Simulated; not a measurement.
# Rb2CrCl4: parallel and opposed starts

A self-consistent run ends on one state, which hangs on the start. Several orders of Rb2CrCl4 are therefore started and their energies compared.

Main program and level: unnamed code; PBEsol with U = 3.5 eV on Cr d; plane-wave spin-polarised DFT, collinear, default PAW files, self-consistent single point.

## Step 1: Starting point

The structure is monoclinic, space group C2/m (No. 12). The conventional cell has a = 7.117 Å, b = 7.117 Å, c = 8.675 Å, α = 90.00°, β = 113.24°, γ = 90.00°. Nearest to Rb lie 9 Cl at 3.30 to 3.57 Å. Nearest to Cr lie 6 Cl at 2.44 to 2.52 Å. Cl has 2 Cr at 2.52 Å and 4 Rb at 3.36 Å nearest. Cl has 1 Cr at 2.44 Å and 5 Rb at 3.30 to 3.57 Å nearest. Farther neighbours and most contacts between anions are not listed.

## Step 2: Order 1, typed as ferro +

A self-consistent run from these starting moments shows which magnetic state they lead to.

All moments start parallel, the simplest order.

Contents of input.yaml:

```yaml
crystal:
  lattice:
    - [3.558705944, -3.5582509, 0.0]
    - [3.558705944, 3.5582509, 0.0]
    - [-3.4234765425, 0.0, 7.971010517]
  atoms:
    - { symbol: Rb, position: [0.3651132, 0.3651132, 0.71980565] }
    - { symbol: Rb, position: [0.6348868, 0.6348868, 0.28019435] }
    - { symbol: Cr, position: [0.0, 0.0, 0.0], spin: 3.0 }
    - { symbol: Cl, position: [0.5, 0.0, 0.0] }
    - { symbol: Cl, position: [0.14623698, 0.14623698, 0.30661612] }
    - { symbol: Cl, position: [0.0, 0.5, 0.0] }
    - { symbol: Cl, position: [0.85376302, 0.85376302, 0.69338388] }
magnetization:
  spin_polarized: true
kpoints:
  mp_grid: { grid: [6, 6, 4] }
hamiltonian:
  xc: pbesol
  hubbard:
    sites: [{ species: Cr, l: d, u_eff: 3.5 }]
    projectors: ortho-atomic
scf:
  occupations: { method: fermi_dirac, width: 0.02 }
checkpoint:
  write: ground.run
  compress: false
  write_wavefunctions: false
  write_every: 100000
```

Run with:

```
$ dft run input.yaml --threads 4 --pin off --max-ram 8192MiB --backend cpu --events-out ev --progress --plain --runs-dir out
```

Numbers of over 12 decimals in the logs are rounded to 6 here.

Output:

```text
Engine: dft, aarch64-unknown-linux-gnu
Pseudopotentials: kind: paw
Pseudopotential: Rb, paw, valence charge 9, recommended cutoff 420 eV (normal), Rb.paw
Pseudopotential: Cr, paw, valence charge 14, recommended cutoff 420 eV (normal), Cr.paw
Pseudopotential: Cl, paw, valence charge 7, recommended cutoff 420 eV (normal), Cl.paw
Functional definition: PBEsol
  exchange = pbesol_x
  correlation = pbesol_c
Crystal: 7 atoms, lattice volume = 201.870 Å³
Basis set: ecut = 420 eV, 3969 PW (Γ)
Bands: 39, of which v1, the nominal top of the filled ones, is band 30 counted from 1 (29 counted from 0)
Symmetry: 4 space group operations
Space group: C2/m (ITA 12), of the structure as read, at distance tolerance 5.9e-5 Å
Magnetic group: BNS 12.58 (UNI 65), of the structure as read, at distance tolerance 5.9e-5 Å
k-points: 47 of 144
Non-local potential: Rb, projectors of the file, l = 0: 3, l = 1: 2, l = 2: 2
Non-local potential: Cr, projectors of the file, l = 0: 3, l = 1: 2, l = 2: 3, l = 3: 1
Non-local potential: Cl, projectors of the file, l = 0: 2, l = 1: 2, l = 2: 2
PAW form: soft (Blöchl's): semilocal exchange-correlation on the pseudo side does not see the compensation charge
PAW frozen core: Rb, regenerated for the run's functional, and the local potential with it (the file was generated under x = pbe(κ = 0.804, μ = 0.219515), c = pbe(β = 0.066725))
PAW frozen core: Cr, regenerated for the run's functional, and the local potential with it (the file was generated under x = pbe(κ = 0.804, μ = 0.219515), c = pbe(β = 0.066725))
PAW frozen core: Cl, regenerated for the run's functional, and the local potential with it (the file was generated under x = pbe(κ = 0.804, μ = 0.219515), c = pbe(β = 0.066725))
PAW one-centre angular grid: Rb, 110 points (default); XC on 64 Gauss nodes
PAW one-centre angular grid: Cr, 590 points (default); XC on 64 Gauss nodes
PAW one-centre angular grid: Cl, 110 points (default); XC on 64 Gauss nodes
Initial density: superposition of atomic densities (chi_scale 0.1, normalization cell, long waves kept (reshape's long-wave potential 0.09 eV rms))
Starting moments: Σ|m| = 3 μB on 1 of 7 sites
Initial wavefunctions: pseudopotential atomic-orbital guess
Functional: x = pbesol(κ = 0.804, μ = 0.123457), c = pbesol(β = 0.046)
SCF iter   1: F=—  HF=-14037.107957 eV  |F-HF|=—  |Δ(HF+E_count)|=         —  Δρ=3.85e-2 (↑3.85e-2 ↓2.18e-2)  dr2=6.59e0  dr2_m=8.12e-1  M=4.000 μB ∫|m|=4.351 μB  β_m=1.00  ethr=3.10e-3  ⟨swp⟩=9.1  Hψ=17569  notcnv=0
preconditioner: auto → Resta (q_TF=auto, 2.229 Å⁻¹)  ε∞=3.6  [insulator: Δε(μ)=0.356 eV  Ē_g=11.200 eV  σ=0.020 eV  W_gap=1.00  n_scr=32 (ndim 8)  ℏωp=18.1 eV  f_vac=0.037  D(μ)=0.00/eV (n_scr^D=0)  ε∞_Penn≈3.6]
spin=Collinear: Resta preconditioning applied to the charge; magnetization (m = ρ↑ − ρ↓) channel mixes plain (no charge-response kernel on spin).
SCF iter   2: F=—  HF=-14035.996704 eV  |F-HF|=—  |Δ(HF+E_count)|=    1.11e0  Δρ=1.17e-2 (↑1.17e-2 ↓1.13e-2)  dr2=2.07e0  dr2_m=1.56e-2  M=4.000 μB ∫|m|=4.387 μB  β_m=0.30  ethr=3.10e-3  ⟨swp⟩=3.1  Hψ=7625  notcnv=0  defer=273
SCF iter   3: F=—  HF=-14035.639180 eV  |F-HF|=—  |Δ(HF+E_count)|=   3.58e-1  Δρ=6.21e-3 (↑6.21e-3 ↓4.98e-3)  dr2=5.12e-1  dr2_m=1.26e-2  M=4.000 μB ∫|m|=4.365 μB  β_m=0.30  ethr=3.10e-3  ⟨swp⟩=3.5  Hψ=6663  notcnv=0  defer=264
SCF iter   4: F=—  HF=-14035.614978 eV  |F-HF|=—  |Δ(HF+E_count)|=   2.42e-2  Δρ=3.34e-3 (↑3.25e-3 ↓3.34e-3)  dr2=9.09e-2  dr2_m=3.78e-3  M=4.000 μB ∫|m|=4.378 μB  β_m=1.00  ethr=8.54e-4  ⟨swp⟩=4.2  Hψ=7412  notcnv=0  defer=263
SCF iter   5: F=—  HF=-14035.689293 eV  |F-HF|=—  |Δ(HF+E_count)|=   7.43e-2  Δρ=1.22e-3 (↑1.22e-3 ↓1.05e-3)  dr2=9.24e-3  dr2_m=1.90e-4  M=4.000 μB ∫|m|=4.406 μB  β_m=1.00  ethr=1.51e-4  ⟨swp⟩=3.8  Hψ=7294  notcnv=0  defer=261
SCF iter   6: F=—  HF=-14035.725151 eV  |F-HF|=—  |Δ(HF+E_count)|=   3.59e-2  Δρ=7.13e-4 (↑7.13e-4 ↓6.01e-4)  dr2=2.89e-3  dr2_m=7.81e-5  M=4.000 μB ∫|m|=4.404 μB  β_m=0.30  ethr=1.54e-5  ⟨swp⟩=3.3  Hψ=5772  notcnv=0  defer=272
SCF iter   7: F=—  HF=-14035.745989 eV  |F-HF|=—  |Δ(HF+E_count)|=   2.08e-2  Δρ=3.99e-4 (↑3.99e-4 ↓2.31e-4)  dr2=3.61e-4  dr2_m=9.62e-5  M=4.000 μB ∫|m|=4.402 μB  β_m=1.00  ethr=4.81e-6  ⟨swp⟩=2.9  Hψ=6747  notcnv=0  defer=272
SCF iter   8: F=—  HF=-14035.756264 eV  |F-HF|=—  |Δ(HF+E_count)|=   1.03e-2  Δρ=3.22e-4 (↑3.22e-4 ↓1.23e-4)  dr2=2.59e-4  dr2_m=3.27e-5  M=4.000 μB ∫|m|=4.399 μB  β_m=0.30  ethr=6.01e-7  ⟨swp⟩=2.0  Hψ=5728  notcnv=0  defer=273
SCF iter   9: F=—  HF=-14035.762031 eV  |F-HF|=—  |Δ(HF+E_count)|=   5.77e-3  Δρ=2.02e-4 (↑2.02e-4 ↓1.21e-4)  dr2=3.57e-5  dr2_m=4.01e-5  M=4.000 μB ∫|m|=4.398 μB  β_m=0.30  ethr=4.31e-7  ⟨swp⟩=2.1  Hψ=6894  notcnv=0  defer=273
Mixer restart at iter 9: flushing history
spin-set hold released at iteration 9 (settled: charge residual and site-moment steps within their bounds): the magnetisation degrees of freedom join the quasi-Newton model from the next iteration; the mixer history was flushed
[...]
SCF iter  56: F=—  HF=-14035.790464 eV  |F-HF|=—  |Δ(HF+E_count)|=   1.65e-3  Δρ=1.87e-4 (↑1.87e-4 ↓1.24e-4)  dr2=8.94e-5  dr2_m=1.96e-5  M=4.000 μB ∫|m|=4.254 μB  β_m=0.41  ethr=3.03e-6  ⟨swp⟩=2.1  Hψ=6860  notcnv=0  defer=287
SCF iter  57: F=—  HF=-14035.790399 eV  |F-HF|=—  |Δ(HF+E_count)|=   6.54e-5  Δρ=7.51e-5 (↑7.51e-5 ↓5.56e-5)  dr2=2.69e-5  dr2_m=4.26e-6  M=4.000 μB ∫|m|=4.253 μB  β_m=0.58  ethr=1.49e-7  ⟨swp⟩=2.0  Hψ=5403  notcnv=0  defer=287
SCF iter  58: F=—  HF=-14035.790396 eV  |F-HF|=—  |Δ(HF+E_count)|=   2.97e-6  Δρ=2.37e-5 (↑2.37e-5 ↓1.73e-5)  dr2=3.58e-6  dr2_m=3.44e-7  M=4.000 μB ∫|m|=4.252 μB  β_m=0.74  ethr=4.48e-8  ⟨swp⟩=2.0  Hψ=5121  notcnv=0  defer=287
SCF iter  59: F=—  HF=-14035.790396 eV  |F-HF|=—  |Δ(HF+E_count)|=   1.99e-7  Δρ=8.74e-6 (↑8.74e-6 ↓4.12e-6)  dr2=4.34e-7  dr2_m=1.55e-8  M=4.000 μB ∫|m|=4.252 μB  β_m=0.74  ethr=5.96e-9  ⟨swp⟩=2.0  Hψ=5601  notcnv=0  defer=287
SCF iter  60: F=—  HF=-14035.790396 eV  |F-HF|=—  |Δ(HF+E_count)|=   2.85e-7  Δρ=3.04e-6 (↑3.04e-6 ↓2.05e-6)  dr2=9.12e-8  dr2_m=2.09e-9  M=4.000 μB ∫|m|=4.252 μB  β_m=0.87  ethr=7.24e-10  ⟨swp⟩=2.0  Hψ=6379  notcnv=0  defer=287
SCF iter  61: F=-14035.790396 eV  HF=-14035.790396 eV  |F-HF|=2.10e-9  |Δ(HF+E_count)|=   1.06e-7  Δρ=1.21e-6 (↑1.21e-6 ↓5.72e-7)  dr2=7.41e-9  dr2_m=2.90e-10  M=4.000 μB ∫|m|=4.252 μB  ethr=1.52e-10  ⟨swp⟩=1.0  Hψ=10478  notcnv=0
SCF 1 converged in 61 iterations: F = -14035.790396 eV  dr2 = 7.41e-9
  greatest PAW one-centre occupation: 1.000 electrons in one spin orbital (limit 2), on the Cr atom at site 2 (counted from 0), in its partial waves of l = 0
Symmetry: 2 space group operations
k-points: 76 of 144
Initial density: read from a saved state, or passed on in memory by an earlier SCF of this step, an earlier step, the calling program or the single point that the run made first
Starting moments: Σ|m| = 3 μB on 1 of 7 sites; this step starts from the density that it was given
Initial wavefunctions: those read from a saved state, or passed on in memory by an earlier step or the calling program
iter 1 solved again at ethr=1.23e-11 eV; its pass at ethr=1.67e-6 eV (dr2=7.38e-9 eV) is discarded
SCF iter   1: F=—  HF=-14035.790396 eV  |F-HF|=—  |Δ(HF+E_count)|=         —  Δρ=1.20e-6 (↑1.20e-6 ↓5.73e-7)  dr2=7.38e-9  dr2_m=2.83e-10  M=4.000 μB ∫|m|=4.252 μB  ethr=1.23e-11  ⟨swp⟩=1.0  Hψ=33336  notcnv=0
preconditioner: auto → Resta (q_TF=auto, 2.229 Å⁻¹)  ε∞=3.3  [insulator: Δε(μ)=0.174 eV  Ē_g=11.839 eV  σ=0.020 eV  W_gap=0.97  n_scr=32 (ndim 8)  ℏωp=18.1 eV  f_vac=0.116  D(μ)=0.09/eV (n_scr^D=0)  ε∞_Penn≈3.3]
spin=Collinear: Resta preconditioning applied to the charge; magnetization (m = ρ↑ − ρ↓) channel mixes plain (no charge-response kernel on spin).
SCF iter   2: F=—  HF=-14035.790399 eV  |F-HF|=—  |Δ(HF+E_count)|=   3.52e-6  Δρ=4.64e-5 (↑4.64e-5 ↓2.17e-5)  dr2=1.32e-5  dr2_m=4.74e-7  M=4.000 μB ∫|m|=4.252 μB  ethr=1.67e-6  ⟨swp⟩=1.0  Hψ=19873  notcnv=0
SCF iter   3: F=-14035.790396 eV  HF=-14035.790396 eV  |F-HF|=2.91e-8  |Δ(HF+E_count)|=   3.51e-6  Δρ=2.00e-6 (↑2.00e-6 ↓1.72e-6)  dr2=3.20e-8  dr2_m=7.42e-10  M=4.000 μB ∫|m|=4.252 μB  ethr=1.67e-10  ⟨swp⟩=2.0  Hψ=15027  notcnv=0
an SCF along what the orbitals of the run's state read of its open shells (or to have them read: on a GPU, or by another smearing), with 2 of the crystal's symmetry operations given up (76 k-points in place of 47), reached no lower state that the run goes on to. This is no proof of a minimum
SCF converged after 61 iterations
Magnetization: 4.0000 μB (32.0000 up, 28.0000 down)
Absolute magnetization: 4.2491 μB (∫|ρ↑−ρ↓|, with the PAW one-centre terms)
Spin contamination: 0.0427 ħ² per cell (⟨S²⟩ above its minimum at these occupations)
Per-site moments (μB) at R_I (Å): [(0.000186964, 1.359870), (0.000186964, 1.359870), (3.490139, 1.008173), (0.0071698, 1.037942), (-0.025732, 1.008173), (0.0071698, 1.037942), (-0.025732, 1.008173)]
Free energy (F): -14035.790396 eV
Harris-Foulkes:  -14035.790396 eV  (|F-HF|=2.10e-9)
Internal energy: -14035.790195 eV  (E = F + TS)
E sigma→0 (E₀):  -14035.790296 eV
Entropy (-TS):   -0.000201 eV (-0.029 meV/atom)
Fermi energy:    5.020375 eV
--- Per-component energies (eV) ---
  E_band       = -567.685271
  E_kinetic    = 1371.025651
  E_local      = -5110.370584  (includes V_loc(G=0)·N_el)
  E_nonlocal   = 551.853217
  E_hartree    = 1934.814555
  E_xc         = -819.527423
  E_vxc        = -933.560202  (∫ρ·V_xc dr)
  E_hubbard    = 1.059826  (on-site DFT+U / exact-exchange correction)
  E_vhub       = -5.925983  (the Hubbard potential's part of the band-sum identity)
  E_paw        = -8877.681957  (= ΣΔE_a)
  E_vpaw       = -310.339728  (= ΣTr[D̂ρ^β])
  E_aug_tail   = 0.000718  (compensation charges beyond the density's cutoff)
  E_ewald      = -3087.685269
  E_core_change = 0.721069  (= ΣΔE_core)
  E_smearing   = -0.000201  (= −TS)
  E_closure    = 0.000000  (closes the sum)
  Σ components = -14035.790396   (vs F -14035.790396, Δ=0.00e0)
Occupation matrices written to <dir>
```

Elapsed: 97 s, on 4 threads of Arm Neoverse V2, shared host; peak memory 2.5 GiB; 6 min of CPU time.

Site moment by atom:

```
atom  site moment (μB)
 Rb1              0.00
 Rb2              0.00
 Cr3              3.49
 Cl4              0.01
 Cl5             -0.03
 Cl6              0.01
 Cl7             -0.03
```

The run ends ferromagnetic, with moments up to 3.49 μB.

## Step 3: Run 2 (antiferro q=(1/2,1/2,0) +−)

Wavevectors q are in fractions of the reciprocal vectors of the first cell as typed.

Opposed moments come next; the k mesh has the same density, so that energies compare.

The shells start from the occupation matrices of the lowest run so far, in the hope that the orders share one orbital state.

This order needs a doubled cell of 14 atoms.

Contents of input.yaml:

```yaml
crystal:
  lattice:
    - [7.117411888, -7.1165018, 0.0]
    - [7.117411888, 0.0, 0.0]
    - [-3.4234765425, 0.0, 7.971010517]
  atoms:
    - { symbol: Rb, position: [0.0, 0.3651132, 0.71980565] }
    - { symbol: Rb, position: [0.5, 0.3651132, 0.71980565] }
    - { symbol: Rb, position: [0.0, 0.6348868, 0.28019435] }
    - { symbol: Rb, position: [0.5, 0.6348868, 0.28019435] }
    - { symbol: Cr, position: [0.0, 0.0, 0.0], spin: 3.0 }
    - { symbol: Cr, position: [0.5, 0.0, 0.0], spin: -3.0 }
    - { symbol: Cl, position: [0.25, 0.0, 0.0] }
    - { symbol: Cl, position: [0.75, 0.0, 0.0] }
    - { symbol: Cl, position: [0.0, 0.14623698, 0.30661612] }
    - { symbol: Cl, position: [0.5, 0.14623698, 0.30661612] }
    - { symbol: Cl, position: [0.75, 0.5, 0.0] }
    - { symbol: Cl, position: [0.25, 0.5, 0.0] }
    - { symbol: Cl, position: [0.0, 0.85376302, 0.69338388] }
    - { symbol: Cl, position: [0.5, 0.85376302, 0.69338388] }
magnetization:
  spin_polarized: true
kpoints:
  mp_grid: { grid: [3, 6, 4] }
hamiltonian:
  xc: pbesol
  hubbard:
    occupation_matrices:
      a2_more:
        matrix:
          - [0.3191, -0.0022, 0.0, 0.0001, 0.0]
          - [-0.0022, 0.9922, 0.0, 0.0, 0.0]
          - [0.0, 0.0, 0.9922, 0.0, 0.0]
          - [0.0001, 0.0, 0.0, 0.9935, 0.0]
          - [0.0, 0.0, 0.0, 0.0, 0.9494]
      a2_less:
        matrix:
          - [0.1371, 0.0003, 0.0, 0.0, 0.0]
          - [0.0003, 0.0417, 0.0, 0.0001, 0.0]
          - [0.0, 0.0, 0.0417, 0.0, 0.0]
          - [0.0, 0.0001, 0.0, 0.0349, 0.0]
          - [0.0, 0.0, 0.0, 0.0, 0.0957]
    sites:
      - { site: 4, l: d, u_eff: 3.5, starting_ns: [{ spin: up, occupation_matrix: a2_more }, { spin: down, occupation_matrix: a2_less }] }
      - { site: 5, l: d, u_eff: 3.5, starting_ns: [{ spin: up, occupation_matrix: a2_less }, { spin: down, occupation_matrix: a2_more }] }
    projectors: ortho-atomic
scf:
  occupations: { method: fermi_dirac, width: 0.02 }
  lower_state_search: "off"
checkpoint:
  write: ground.run
  compress: false
  write_wavefunctions: false
  write_every: 100000
```

Output:

```text
[...]
Crystal: 14 atoms, lattice volume = 403.740 Å³
Basis set: ecut = 420 eV, 7897 PW (Γ)
Bands: 77, of which v1, the nominal top of the filled ones, is band 60 counted from 1 (59 counted from 0)
Symmetry: 4 space group operations
[...]
k-points: 28 of 72
[...]
Starting moments: Σ|m| = 6 μB on 2 of 14 sites
Starting magnetic order: antiferromagnet; a translation exchanges its spin sublattices: spin-degenerate at every k-point
[...]
SCF iter   1: F=—  HF=-28074.660645 eV  |F-HF|=—  |Δ(HF+E_count)|=         —  Δρ=2.87e-2 (↑2.87e-2 ↓2.87e-2)  dr2=1.10e1  dr2_m=1.32e0  M=0.000 μB ∫|m|=8.007 μB  β_m=1.00  ethr=3.10e-3  ⟨swp⟩=6.6  Hψ=8802  notcnv=0  defer=148
[...]
SCF iter   6: F=—  HF=-28071.464110 eV  |F-HF|=—  |Δ(HF+E_count)|=   4.13e-2  Δρ=5.93e-4 (↑5.93e-4 ↓5.93e-4)  dr2=5.11e-3  dr2_m=5.25e-5  M=0.000 μB ∫|m|=8.203 μB  β_m=0.30  ethr=1.77e-5  ⟨swp⟩=3.2  Hψ=2856  notcnv=0  defer=308
[...]
spin-set hold released at iteration 6 (site moments contracting): the magnetisation degrees of freedom join the quasi-Newton model from the next iteration; the mixer history was flushed
SCF iter   7: F=—  HF=-28071.486893 eV  |F-HF|=—  |Δ(HF+E_count)|=   2.28e-2  Δρ=4.05e-4 (↑4.05e-4 ↓4.05e-4)  dr2=2.61e-3  dr2_m=2.47e-5  M=0.000 μB ∫|m|=8.198 μB  β_m=0.65  ethr=4.26e-6  ⟨swp⟩=2.5  Hψ=2795  notcnv=0  defer=309
[...]
SCF iter  13: F=-28071.513176 eV  HF=-28071.513176 eV  |F-HF|=3.41e-9  |Δ(HF+E_count)|=   1.67e-7  Δρ=5.45e-7 (↑5.45e-7 ↓5.45e-7)  dr2=3.71e-9  dr2_m=4.79e-10  M=0.000 μB ∫|m|=8.177 μB  ethr=7.99e-11  ⟨swp⟩=1.0  Hψ=5746  notcnv=0
SCF 1 converged in 13 iterations: F = -28071.513176 eV  dr2 = 3.71e-9
[...]
SCF converged after 13 iterations
an eigenvalue changed by more than its tolerance at an iteration that met the thresholds in force, so the SCF went on 1 time: the last check found none over its tolerance
Magnetization: 0.0000 μB (60.0000 up, 60.0000 down)
Absolute magnetization: 8.1738 μB (∫|ρ↑−ρ↓|, with the PAW one-centre terms)
[...]
Per-site moments (μB) at R_I (Å): [(-0.000686721, 1.359870), (0.000686721, 1.359870), (-0.000686721, 1.359870), (0.000686721, 1.359870), (3.436861, 1.008173), (-3.436861, 1.008173), (-8.919171436260416e-17, 1.037942), (4.590073568509793e-16, 1.037942), (-0.022471, 1.008173), (0.022471, 1.008173), (-3.5626781953317654e-17, 1.037942), (3.5638322774517905e-17, 1.037942), (-0.022471, 1.008173), (0.022471, 1.008173)]
Free energy (F): -28071.513176 eV
[...]
Internal energy: -28071.513176 eV  (E = F + TS)
E sigma→0 (E₀):  -28071.513176 eV
Fermi energy:    4.750103 eV
[...]
--- Specified on-site occupations, and those of the state reported ---
  electrons in the specified blocks: 9.1950 specified, 9.1711 found
  site 5 (l=d) ↓: largest change of an orbital's occupation 0.0657; electrons 4.2464 specified, 4.2077 found; spectral distance 0.0714
  site 4 (l=d) ↑: largest change of an orbital's occupation 0.0657; electrons 4.2464 specified, 4.2077 found; spectral distance 0.0714
[...]
Occupation matrices written to <dir>
```

It took 21 s on 4 threads; peak memory 2.1 GiB.

Site moment by atom:

```
atom  site moment (μB)
 Rb1              0.00
 Rb2              0.00
 Rb3              0.00
 Rb4              0.00
 Cr5              3.44
 Cr6             -3.44
 Cl7              0.00
 Cl8              0.00
 Cl9             -0.02
Cl10              0.02
Cl11              0.00
Cl12              0.00
Cl13             -0.02
Cl14              0.02
```

The run ends antiferromagnetic, with moments up to 3.44 μB, 4.83 meV an atom above the first run in free energy.

[end of part 1 of 2]

[Logs and program files are shortened in this print: banners, set-up blocks, solver, clock and traceback lines can be left out without a mark of their own.]

[Logs are printed without paths, hosts, clocks, repeated set-up lines and the standing remarks that a program may print on its own settings, such as how far it seeks lower states.]

[Hosts, paths, dates, database ids (printed as entryN), source tags and the programs' standing remarks are cut or masked in the printed files.]

[Where a cell is said to come from a database of computed structures, the database is the Materials Project.]
